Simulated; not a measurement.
# Sr2CrO4: which magnetic order is lowest

Aim: find out whether Sr2CrO4 carries moments, and which collinear order costs least.

Program: an electronic-structure code. Level of theory: PBEsol with U = 3.5 eV on Cr d; plane-wave spin-polarised DFT, collinear, default PAW files, self-consistent single point. Results are calculated unless marked as measured.

## 1. Set-up

Symmetry: I4/mmm, No. 139, tetragonal system. Conventional cell: a = 3.772 Å, b = 3.772 Å, c = 12.632 Å, α = 90.00°, β = 90.00°, γ = 90.00°. Nearest to Sr lie 9 O at 2.49 to 2.67 Å. Cr has 6 O at 1.89 to 1.97 Å nearest. O has 1 Cr at 1.97 Å and 5 Sr at 2.49 to 2.67 Å nearest. O has 2 Cr at 1.89 Å and 4 Sr at 2.64 Å nearest. Farther neighbours and most contacts between anions are not listed.

## 2. Run 1 (ferro +)

A self-consistent run from these starting moments shows which magnetic state they lead to.

All moments start parallel, the simplest order.

Input file input.yaml:

```yaml
crystal:
  lattice:
    - [-1.8861519754, 1.8861519754, 6.3161875397]
    - [1.8861519754, -1.8861519754, 6.3161875397]
    - [1.8861519754, 1.8861519754, -6.3161875397]
  atoms:
    - { symbol: Sr, position: [0.64628022, 0.64628022, 0.0] }
    - { symbol: Sr, position: [0.35371978, 0.35371978, 0.0] }
    - { symbol: Cr, position: [0.0, 0.0, 0.0], spin: 3.0 }
    - { symbol: O, position: [0.84368432, 0.84368432, 0.0] }
    - { symbol: O, position: [0.15631568, 0.15631568, 0.0] }
    - { symbol: O, position: [0.5, 0.0, 0.5] }
    - { symbol: O, position: [0.0, 0.5, 0.5] }
magnetization:
  spin_polarized: true
kpoints:
  mp_grid: { grid: [10, 10, 10] }
hamiltonian:
  xc: pbesol
  hubbard:
    sites: [{ species: Cr, l: d, u_eff: 3.5 }]
    projectors: ortho-atomic
scf:
  occupations: { method: fermi_dirac, width: 0.1 }
checkpoint:
  write: ground.run
  compress: false
  write_wavefunctions: false
  write_every: 100000
```

Run with:

```console
> dft run input.yaml --threads 4 --pin off --max-ram 15360MiB --backend cpu --events-out ev --progress --plain --runs-dir out
```

Numbers of over 12 decimals in the logs are rounded to 6 here.

What it wrote:

```text
basis.fft_grid_basis auto: the FFT boxes are laid along the combinations [[1, 0, 1], [0, 1, 1], [0, 0, 1]] of the cell's own vectors, 3.772, 3.772 and 6.856 Å long. The dense box has 27×27×48 points. Along the cell's own vectors, as sized, it would have 48×48×48, 3.16 times as many. Of the 16 symmetry operations that the crystal satisfies within crystal.symmetry.tolerance (time reversal apart; of a slab, those that k [...]
Engine: dft, aarch64-unknown-linux-gnu
Pseudopotentials: kind: paw
Pseudopotential: Sr, paw, valence charge 10, recommended cutoff 420 eV (normal), Sr.paw
Pseudopotential: Cr, paw, valence charge 14, recommended cutoff 420 eV (normal), Cr.paw
Pseudopotential: O, paw, valence charge 6, recommended cutoff 420 eV (normal), O.paw
Functional definition: PBEsol
  exchange = pbesol_x
  correlation = pbesol_c
Crystal: 7 atoms, lattice volume = 89.881 Å³
Basis set: ecut = 420 eV, 1761 PW (Γ), FFT grids on a1+a3, a2+a3, a3
Bands: 38, of which v1, the nominal top of the filled ones, is band 29 counted from 1 (28 counted from 0)
Symmetry: 16 space group operations
Space group: I4/mmm (ITA 139), of the structure as read, at distance tolerance 4.5e-5 Å
Magnetic group: BNS 139.531 (UNI 1191), of the structure as read, at distance tolerance 4.5e-5 Å
k-points: 102 of 1000
Non-local potential: Sr, projectors of the file, l = 0: 3, l = 1: 2, l = 2: 2
Non-local potential: Cr, projectors of the file, l = 0: 3, l = 1: 2, l = 2: 3, l = 3: 1
Non-local potential: O, projectors of the file, l = 0: 2, l = 1: 2, l = 2: 1
PAW form: soft (Blöchl's): semilocal exchange-correlation on the pseudo side does not see the compensation charge
PAW frozen core: Sr, regenerated for the run's functional, and the local potential with it (the file was generated under x = pbe(κ = 0.804, μ = 0.219515), c = pbe(β = 0.066725))
PAW frozen core: Cr, regenerated for the run's functional, and the local potential with it (the file was generated under x = pbe(κ = 0.804, μ = 0.219515), c = pbe(β = 0.066725))
PAW frozen core: O, regenerated for the run's functional, and the local potential with it (the file was generated under x = pbe(κ = 0.804, μ = 0.219515), c = pbe(β = 0.066725))
PAW one-centre angular grid: Sr, 110 points (default); XC on 64 Gauss nodes
PAW one-centre angular grid: Cr, 590 points (default); XC on 64 Gauss nodes
PAW one-centre angular grid: O, 110 points (default); XC on 64 Gauss nodes
Initial density: superposition of atomic densities (chi_scale 0.1, normalization cell, long waves kept (reshape's long-wave potential 0.16 eV rms))
Starting moments: Σ|m| = 3 μB on 1 of 7 sites
Initial wavefunctions: pseudopotential atomic-orbital guess
Functional: x = pbesol(κ = 0.804, μ = 0.123457), c = pbesol(β = 0.046)
SCF iter   1: F=—  HF=-12584.629708 eV  |F-HF|=—  |Δ(HF+E_count)|=         —  Δρ=9.44e-2 (↑9.44e-2 ↓3.17e-2)  dr2=1.79e1  dr2_m=1.59e0  M=1.932 μB ∫|m|=2.447 μB  β_m=0.30  ethr=3.10e-3  ⟨swp⟩=9.0  Hψ=39934  notcnv=0  defer=1
preconditioner: auto → Kerker (q_TF=auto, 2.536 Å⁻¹)  [metal: Δε(μ)=0.019 eV  Ē_g=14.071 eV  σ=0.100 eV  W_gap=0.05  n_scr=24 (ndim 8)  ℏωp=26.6 eV  f_vac=0.000  D(μ)=1.87/eV (n_scr^D=10)]
spin=Collinear: Kerker preconditioning applied to the charge; magnetization (m = ρ↑ − ρ↓) channel mixes plain (no charge-response kernel on spin).
SCF iter   2: F=—  HF=-12583.039923 eV  |F-HF|=—  |Δ(HF+E_count)|=    1.59e0  Δρ=4.44e-2 (↑4.44e-2 ↓2.41e-2)  dr2=6.22e0  dr2_m=3.88e-1  M=2.000 μB ∫|m|=2.645 μB  β_m=0.30  ethr=3.10e-3  ⟨swp⟩=2.7  Hψ=17854  notcnv=0  defer=189
SCF iter   3: F=—  HF=-12582.213056 eV  |F-HF|=—  |Δ(HF+E_count)|=   8.27e-1  Δρ=1.85e-2 (↑1.79e-2 ↓1.85e-2)  dr2=1.64e0  dr2_m=1.13e-1  M=2.000 μB ∫|m|=2.796 μB  β_m=0.30  ethr=3.10e-3  ⟨swp⟩=3.4  Hψ=17518  notcnv=0  defer=378
SCF iter   4: F=—  HF=-12581.876241 eV  |F-HF|=—  |Δ(HF+E_count)|=   3.37e-1  Δρ=1.54e-2 (↑1.35e-2 ↓1.54e-2)  dr2=3.79e-1  dr2_m=7.62e-2  M=2.000 μB ∫|m|=2.717 μB  β_m=0.30  ethr=2.82e-3  ⟨swp⟩=3.8  Hψ=16152  notcnv=0  defer=481
SCF iter   5: F=—  HF=-12581.935840 eV  |F-HF|=—  |Δ(HF+E_count)|=   5.96e-2  Δρ=1.26e-2 (↑1.18e-2 ↓1.26e-2)  dr2=4.56e-1  dr2_m=2.68e-2  M=2.001 μB ∫|m|=2.824 μB  β_m=1.00  ethr=6.53e-4  ⟨swp⟩=2.2  Hψ=14124  notcnv=0  defer=519
SCF iter   6: F=—  HF=-12581.914646 eV  |F-HF|=—  |Δ(HF+E_count)|=   2.12e-2  Δρ=3.50e-3 (↑3.50e-3 ↓3.49e-3)  dr2=4.43e-2  dr2_m=3.33e-3  M=2.000 μB ∫|m|=2.752 μB  β_m=0.30  ethr=6.53e-4  ⟨swp⟩=2.1  Hψ=15354  notcnv=0  defer=535
SCF iter   7: F=—  HF=-12581.922075 eV  |F-HF|=—  |Δ(HF+E_count)|=   7.43e-3  Δρ=3.94e-3 (↑2.46e-3 ↓3.94e-3)  dr2=4.33e-2  dr2_m=1.19e-3  M=2.001 μB ∫|m|=2.750 μB  β_m=1.00  ethr=7.64e-5  ⟨swp⟩=2.0  Hψ=14836  notcnv=0  defer=570
SCF iter   8: F=—  HF=-12581.924711 eV  |F-HF|=—  |Δ(HF+E_count)|=   2.64e-3  Δρ=1.70e-3 (↑1.70e-3 ↓9.55e-4)  dr2=5.07e-3  dr2_m=8.50e-4  M=2.001 μB ∫|m|=2.705 μB  β_m=0.30  ethr=7.46e-5  ⟨swp⟩=1.8  Hψ=8397  notcnv=0  defer=570
SCF iter   9: F=—  HF=-12581.930587 eV  |F-HF|=—  |Δ(HF+E_count)|=   5.88e-3  Δρ=2.22e-3 (↑2.22e-3 ↓6.71e-4)  dr2=4.86e-3  dr2_m=1.14e-3  M=2.001 μB ∫|m|=2.685 μB  β_m=0.30  ethr=8.75e-6  ⟨swp⟩=2.1  Hψ=11646  notcnv=0  defer=570
Mixer restart at iter 9: flushing history
spin-set hold released at iteration 9 (site moments contracting): the magnetisation degrees of freedom join the quasi-Newton model from the next iteration; the mixer history was flushed
[...]
SCF iter  14: F=—  HF=-12581.939128 eV  |F-HF|=—  |Δ(HF+E_count)|=   3.53e-6  Δρ=1.21e-4 (↑1.21e-4 ↓7.54e-5)  dr2=2.74e-5  dr2_m=2.10e-6  M=2.001 μB ∫|m|=2.625 μB  β_m=0.75  ethr=2.58e-7  ⟨swp⟩=2.0  Hψ=9453  notcnv=0  defer=569
SCF iter  15: F=—  HF=-12581.939129 eV  |F-HF|=—  |Δ(HF+E_count)|=   1.84e-6  Δρ=6.00e-5 (↑6.00e-5 ↓3.94e-5)  dr2=7.90e-6  dr2_m=7.34e-7  M=2.001 μB ∫|m|=2.624 μB  β_m=0.88  ethr=4.72e-8  ⟨swp⟩=2.0  Hψ=11434  notcnv=0  defer=571
SCF iter  16: F=—  HF=-12581.939133 eV  |F-HF|=—  |Δ(HF+E_count)|=   3.40e-6  Δρ=3.63e-5 (↑3.63e-5 ↓7.03e-6)  dr2=9.09e-7  dr2_m=2.74e-7  M=2.001 μB ∫|m|=2.625 μB  β_m=0.94  ethr=1.36e-8  ⟨swp⟩=2.3  Hψ=12123  notcnv=0  defer=571
SCF iter  17: F=—  HF=-12581.939134 eV  |F-HF|=—  |Δ(HF+E_count)|=   1.57e-6  Δρ=3.52e-5 (↑3.52e-5 ↓1.09e-5)  dr2=2.29e-6  dr2_m=1.53e-7  M=2.001 μB ∫|m|=2.625 μB  β_m=0.97  ethr=1.57e-9  ⟨swp⟩=2.0  Hψ=13137  notcnv=0  defer=571
SCF iter  18: F=—  HF=-12581.939134 eV  |F-HF|=—  |Δ(HF+E_count)|=   8.84e-9  Δρ=8.25e-6 (↑8.25e-6 ↓5.02e-6)  dr2=2.79e-7  dr2_m=6.10e-9  M=2.001 μB ∫|m|=2.625 μB  β_m=0.98  ethr=1.57e-9  ⟨swp⟩=2.0  Hψ=12706  notcnv=0  defer=571
SCF iter  19: F=-12581.939134 eV  HF=-12581.939134 eV  |F-HF|=5.99e-8  |Δ(HF+E_count)|=   2.26e-8  Δρ=3.31e-6 (↑3.31e-6 ↓2.24e-6)  dr2=7.38e-8  dr2_m=1.22e-9  M=2.001 μB ∫|m|=2.625 μB  ethr=1.72e-10  ⟨swp⟩=10.6  Hψ=25581  notcnv=0
SCF 1 converged in 19 iterations: F = -12581.939134 eV  dr2 = 7.38e-8
  greatest PAW one-centre occupation: 1.000 electrons in one spin orbital (limit 2), on the Cr atom at site 2 (counted from 0), in its partial waves of l = 0
Symmetry: 4 space group operations
k-points: 282 of 1000
Initial density: read from a saved state, or passed on in memory by an earlier SCF of this step, an earlier step, the calling program or the single point that the run made first
Starting moments: Σ|m| = 3 μB on 1 of 7 sites; this step starts from the density that it was given
Initial wavefunctions: those read from a saved state, or passed on in memory by an earlier step or the calling program
iter 1 solved again at ethr=1.27e-10 eV; its pass at ethr=1.72e-6 eV (dr2=7.34e-8 eV) is discarded
SCF iter   1: F=—  HF=-12581.939134 eV  |F-HF|=—  |Δ(HF+E_count)|=         —  Δρ=3.32e-6 (↑3.32e-6 ↓2.22e-6)  dr2=7.26e-8  dr2_m=1.23e-9  M=2.001 μB ∫|m|=2.625 μB  ethr=1.27e-10  ⟨swp⟩=1.0  Hψ=104995  notcnv=0
preconditioner: auto → Kerker (q_TF=auto, 2.536 Å⁻¹)  [metal: Δε(μ)=0.009 eV  Ē_g=13.536 eV  σ=0.100 eV  W_gap=0.02  n_scr=24 (ndim 8)  ℏωp=26.6 eV  f_vac=0.013  D(μ)=2.75/eV (n_scr^D=20)]
spin=Collinear: Kerker preconditioning applied to the charge; magnetization (m = ρ↑ − ρ↓) channel mixes plain (no charge-response kernel on spin).
SCF iter   2: F=—  HF=-12581.939134 eV  |F-HF|=—  |Δ(HF+E_count)|=   3.17e-7  Δρ=2.26e-5 (↑2.26e-5 ↓9.40e-6)  dr2=9.02e-7  dr2_m=4.64e-8  M=2.001 μB ∫|m|=2.625 μB  ethr=1.72e-6  ⟨swp⟩=1.0  Hψ=69719  notcnv=0
SCF iter   3: F=-12581.939134 eV  HF=-12581.939134 eV  |F-HF|=2.51e-8  |Δ(HF+E_count)|=   3.13e-7  Δρ=3.03e-6 (↑3.03e-6 ↓1.24e-6)  dr2=2.82e-8  dr2_m=1.08e-9  M=2.001 μB ∫|m|=2.625 μB  ethr=1.72e-10  ⟨swp⟩=1.6  Hψ=45755  notcnv=0
an SCF along what the orbitals of the run's state read of its open shells (or to have them read: on a GPU, or by another smearing), with 12 of the crystal's symmetry operations given up (282 k-points in place of 102), reached no lower state that the run goes on to. This is no proof of a minimum
SCF converged after 19 iterations
Magnetization: 2.0008 μB (30.0004 up, 27.9996 down)
Absolute magnetization: 2.6285 μB (∫|ρ↑−ρ↓|, with the PAW one-centre terms)
Spin contamination: 0.1771 ħ² per cell (⟨S²⟩ above its minimum at these occupations)
Per-site moments (μB) at R_I (Å): [(1.2880552409547449e-5, 1.028644), (1.2880552409486911e-5, 1.028644), (1.821163, 0.778038), (-0.022180, 0.814538), (-0.022180, 0.814538), (-0.108432, 0.778038), (-0.108432, 0.778038)]
Free energy (F): -12581.939134 eV
Harris-Foulkes:  -12581.939134 eV  (|F-HF|=5.99e-8)
Internal energy: -12581.849575 eV  (E = F + TS)
E sigma→0 (E₀):  -12581.894355 eV
Entropy (-TS):   -0.089559 eV (-12.794 meV/atom)
Fermi energy:    9.944306 eV
--- Per-component energies (eV) ---
  E_band       = -337.308572
  E_kinetic    = 1534.053845
  E_local      = -4679.909996  (includes V_loc(G=0)·N_el)
  E_nonlocal   = 678.101693
  E_hartree    = 1735.136877
  E_xc         = -777.079673
  E_vxc        = -879.627766  (∫ρ·V_xc dr)
  E_hubbard    = 2.981696  (on-site DFT+U / exact-exchange correction)
  E_vhub       = -1.721899  (the Hubbard potential's part of the band-sum identity)
  E_paw        = -7062.149259  (= ΣΔE_a)
  E_vpaw       = -458.475337  (= ΣTr[D̂ρ^β])
  E_aug_tail   = 0.010266  (compensation charges beyond the density's cutoff)
  E_ewald      = -4013.564870
  E_core_change = 0.569846  (= ΣΔE_core)
  E_smearing   = -0.089559  (= −TS)
  E_closure    = 0.000000  (closes the sum)
  Σ components = -12581.939134   (vs F -12581.939134, Δ=0.00e0)
Occupation matrices written to <dir>
```

Wall time 2 min (4 threads of Arm Neoverse V2, shared host); peak memory 4.3 GiB.

The column dr2 measures how far the density is from self-consistency, as an energy; F and HF (Harris–Foulkes) agree once it is small.

Site moment by atom:

```tsv
atom	site moment (μB)
Sr1	0.00
Sr2	0.00
Cr3	1.82
O4	-0.02
O5	-0.02
O6	-0.11
O7	-0.11
```

The run ends ferromagnetic, with moments up to 1.82 μB.

## 3. Run 2 (antiferro q=(0,0,1/2) +−)

Wavevectors q are in fractions of the reciprocal vectors of the first cell as typed.

Opposed moments come next; the k mesh has the same density, so that energies compare.

To compare like with like, the orbital state of the lowest run so far is carried over.

The cell is doubled to 14 atoms to hold this order.

Input file input.yaml:

```yaml
crystal:
  lattice:
    - [-1.8861519754, 1.8861519754, 6.3161875397]
    - [1.8861519754, -1.8861519754, 6.3161875397]
    - [3.7723039508, 3.7723039508, -12.6323750794]
  atoms:
    - { symbol: Sr, position: [0.64628022, 0.64628022, 0.0] }
    - { symbol: Sr, position: [0.64628022, 0.64628022, 0.5] }
    - { symbol: Sr, position: [0.35371978, 0.35371978, 0.0] }
    - { symbol: Sr, position: [0.35371978, 0.35371978, 0.5] }
    - { symbol: Cr, position: [0.0, 0.0, 0.0], spin: 3.0 }
    - { symbol: Cr, position: [0.0, 0.0, 0.5], spin: -3.0 }
    - { symbol: O, position: [0.84368432, 0.84368432, 0.0] }
    - { symbol: O, position: [0.84368432, 0.84368432, 0.5] }
    - { symbol: O, position: [0.15631568, 0.15631568, 0.0] }
    - { symbol: O, position: [0.15631568, 0.15631568, 0.5] }
    - { symbol: O, position: [0.5, 0.0, 0.25] }
    - { symbol: O, position: [0.5, 0.0, 0.75] }
    - { symbol: O, position: [0.0, 0.5, 0.25] }
    - { symbol: O, position: [0.0, 0.5, 0.75] }
magnetization:
  spin_polarized: true
kpoints:
  mp_grid: { grid: [10, 10, 5] }
hamiltonian:
  xc: pbesol
  hubbard:
    occupation_matrices:
      a2_more:
        matrix:
          - [0.4145, 0.0, 0.0, 0.0, 0.0]
          - [0.0, 0.8775, 0.0, 0.0, 0.0]
          - [0.0, 0.0, 0.8775, 0.0, 0.0]
          - [0.0, 0.0, 0.0, 0.3748, 0.0]
          - [0.0, 0.0, 0.0, 0.0, 0.7547]
      a2_less:
        matrix:
          - [0.3156, 0.0, 0.0, 0.0, 0.0]
          - [0.0, 0.1579, 0.0, 0.0, 0.0]
          - [0.0, 0.0, 0.1579, 0.0, 0.0]
          - [0.0, 0.0, 0.0, 0.3013, 0.0]
          - [0.0, 0.0, 0.0, 0.0, 0.1598]
    sites:
      - { site: 4, l: d, u_eff: 3.5, starting_ns: [{ spin: up, occupation_matrix: a2_more }, { spin: down, occupation_matrix: a2_less }] }
      - { site: 5, l: d, u_eff: 3.5, starting_ns: [{ spin: up, occupation_matrix: a2_less }, { spin: down, occupation_matrix: a2_more }] }
    projectors: ortho-atomic
scf:
  occupations: { method: fermi_dirac, width: 0.1 }
  lower_state_search: "off"
checkpoint:
  write: ground.run
  compress: false
  write_wavefunctions: false
  write_every: 100000
output:
  write_density: true
  write_potential: true
  elf: true
  volumetric_format: npy
```

What it wrote:

```text
[...]
Crystal: 14 atoms, lattice volume = 179.762 Å³
Basis set: ecut = 420 eV, 3521 PW (Γ), FFT grids on a1−a2, a2, a1+a2+a3
Bands: 75, of which v1, the nominal top of the filled ones, is band 58 counted from 1 (57 counted from 0)
Symmetry: 8 space group operations
[...]
k-points: 93 of 500
[...]
Starting moments: Σ|m| = 6 μB on 2 of 14 sites
Starting magnetic order: antiferromagnet; a translation exchanges its spin sublattices: spin-degenerate at every k-point
[...]
SCF iter   1: F=—  HF=-25170.559153 eV  |F-HF|=—  |Δ(HF+E_count)|=         —  Δρ=7.34e-2 (↑7.34e-2 ↓7.34e-2)  dr2=3.71e1  dr2_m=3.59e0  M=0.000 μB ∫|m|=4.237 μB  β_m=0.30  ethr=3.10e-3  ⟨swp⟩=9.9  Hψ=37061  notcnv=0  defer=116
[...]
SCF iter  22: F=-25163.719813 eV  HF=-25163.719813 eV  |F-HF|=3.06e-9  |Δ(HF+E_count)|=   1.61e-7  Δρ=5.07e-7 (↑5.07e-7 ↓5.07e-7)  dr2=5.10e-9  dr2_m=1.11e-10  M=0.000 μB ∫|m|=4.755 μB  ethr=2.98e-11  ⟨swp⟩=1.0  Hψ=18932  notcnv=0
SCF 1 converged in 22 iterations: F = -25163.719813 eV  dr2 = 5.10e-9
[...]
SCF converged after 22 iterations
an eigenvalue changed by more than its tolerance at an iteration that met the thresholds in force, so the SCF went on 2 times, its first undamped step at iteration 20: the last check found none over its tolerance
Magnetization: 0.0000 μB (58.0000 up, 58.0000 down)
Absolute magnetization: 4.7562 μB (∫|ρ↑−ρ↓|, with the PAW one-centre terms)
[...]
Per-site moments (μB) at R_I (Å): [(-0.000524625, 1.028644), (0.000524625, 1.028644), (-0.000524625, 1.028644), (0.000524625, 1.028644), (1.774573, 0.778038), (-1.774573, 0.778038), (-0.028751, 0.814538), (0.028751, 0.814538), (-0.028751, 0.814538), (0.028751, 0.814538), (2.3324583651353674e-18, 0.778038), (-1.1958491402491682e-17, 0.778038), (-3.549540800307431e-17, 0.778038), (1.722833047062748e-17, 0.778038)]
Free energy (F): -25163.719813 eV
[...]
Internal energy: -25163.518452 eV  (E = F + TS)
E sigma→0 (E₀):  -25163.619133 eV
Entropy (-TS):   -0.201361 eV (-14.383 meV/atom)
Fermi energy:    9.839095 eV
[...]
--- Specified on-site occupations, and those of the state reported ---
  electrons in the specified blocks: 8.7830 specified, 8.7746 found
  site 4 (l=d) ↑: largest change of an orbital's occupation 0.1751; electrons 3.2990 specified, 3.2431 found; spectral distance 0.1952
  site 5 (l=d) ↓: largest change of an orbital's occupation 0.1751; electrons 3.2990 specified, 3.2431 found; spectral distance 0.1952
[...]
--- Band table (eV; the first three rows and the last of 186) ---
  k-point 0 ↑: bands = [... 54 lower, 9.1895, 9.1899, 9.4005, 9.7273, 9.7360, 11.8103, 12.6780, 12.8593, ... 13 higher]
  k-point 1 ↑: bands = [... 54 lower, 9.2380, 9.2517, 9.5865, 9.6315, 9.6588, 12.3333, 12.6503, 12.9999, ... 13 higher]
  k-point 2 ↑: bands = [... 54 lower, 9.1182, 9.2331, 9.5353, 9.5665, 9.9672, 12.5962, 13.1062, 13.2487, ... 13 higher]
  k-point 92 ↓: bands = [... 54 lower, 8.9017, 9.2722, 9.4250, 9.7866, 9.9440, 12.5925, 13.2891, 13.3265, ... 13 higher]
Occupation matrices written to <dir>
```

Elapsed: 57 s, on 4 threads; peak memory 2 GiB; 3.7 min of CPU time.

(Continued in part 2 of 2.)

[Logs and program files are shortened in this print: banners, set-up blocks, solver, clock and traceback lines can be left out without a mark of their own.]

[Logs are printed without paths, hosts, clocks, repeated set-up lines and the standing remarks that a program may print on its own settings, such as how far it seeks lower states.]

[Hosts, paths, dates, database ids (printed as entryN), source tags and the programs' standing remarks are cut or masked in the printed files.]

[Where a cell is said to come from a database of computed structures, the database is the Materials Project.]
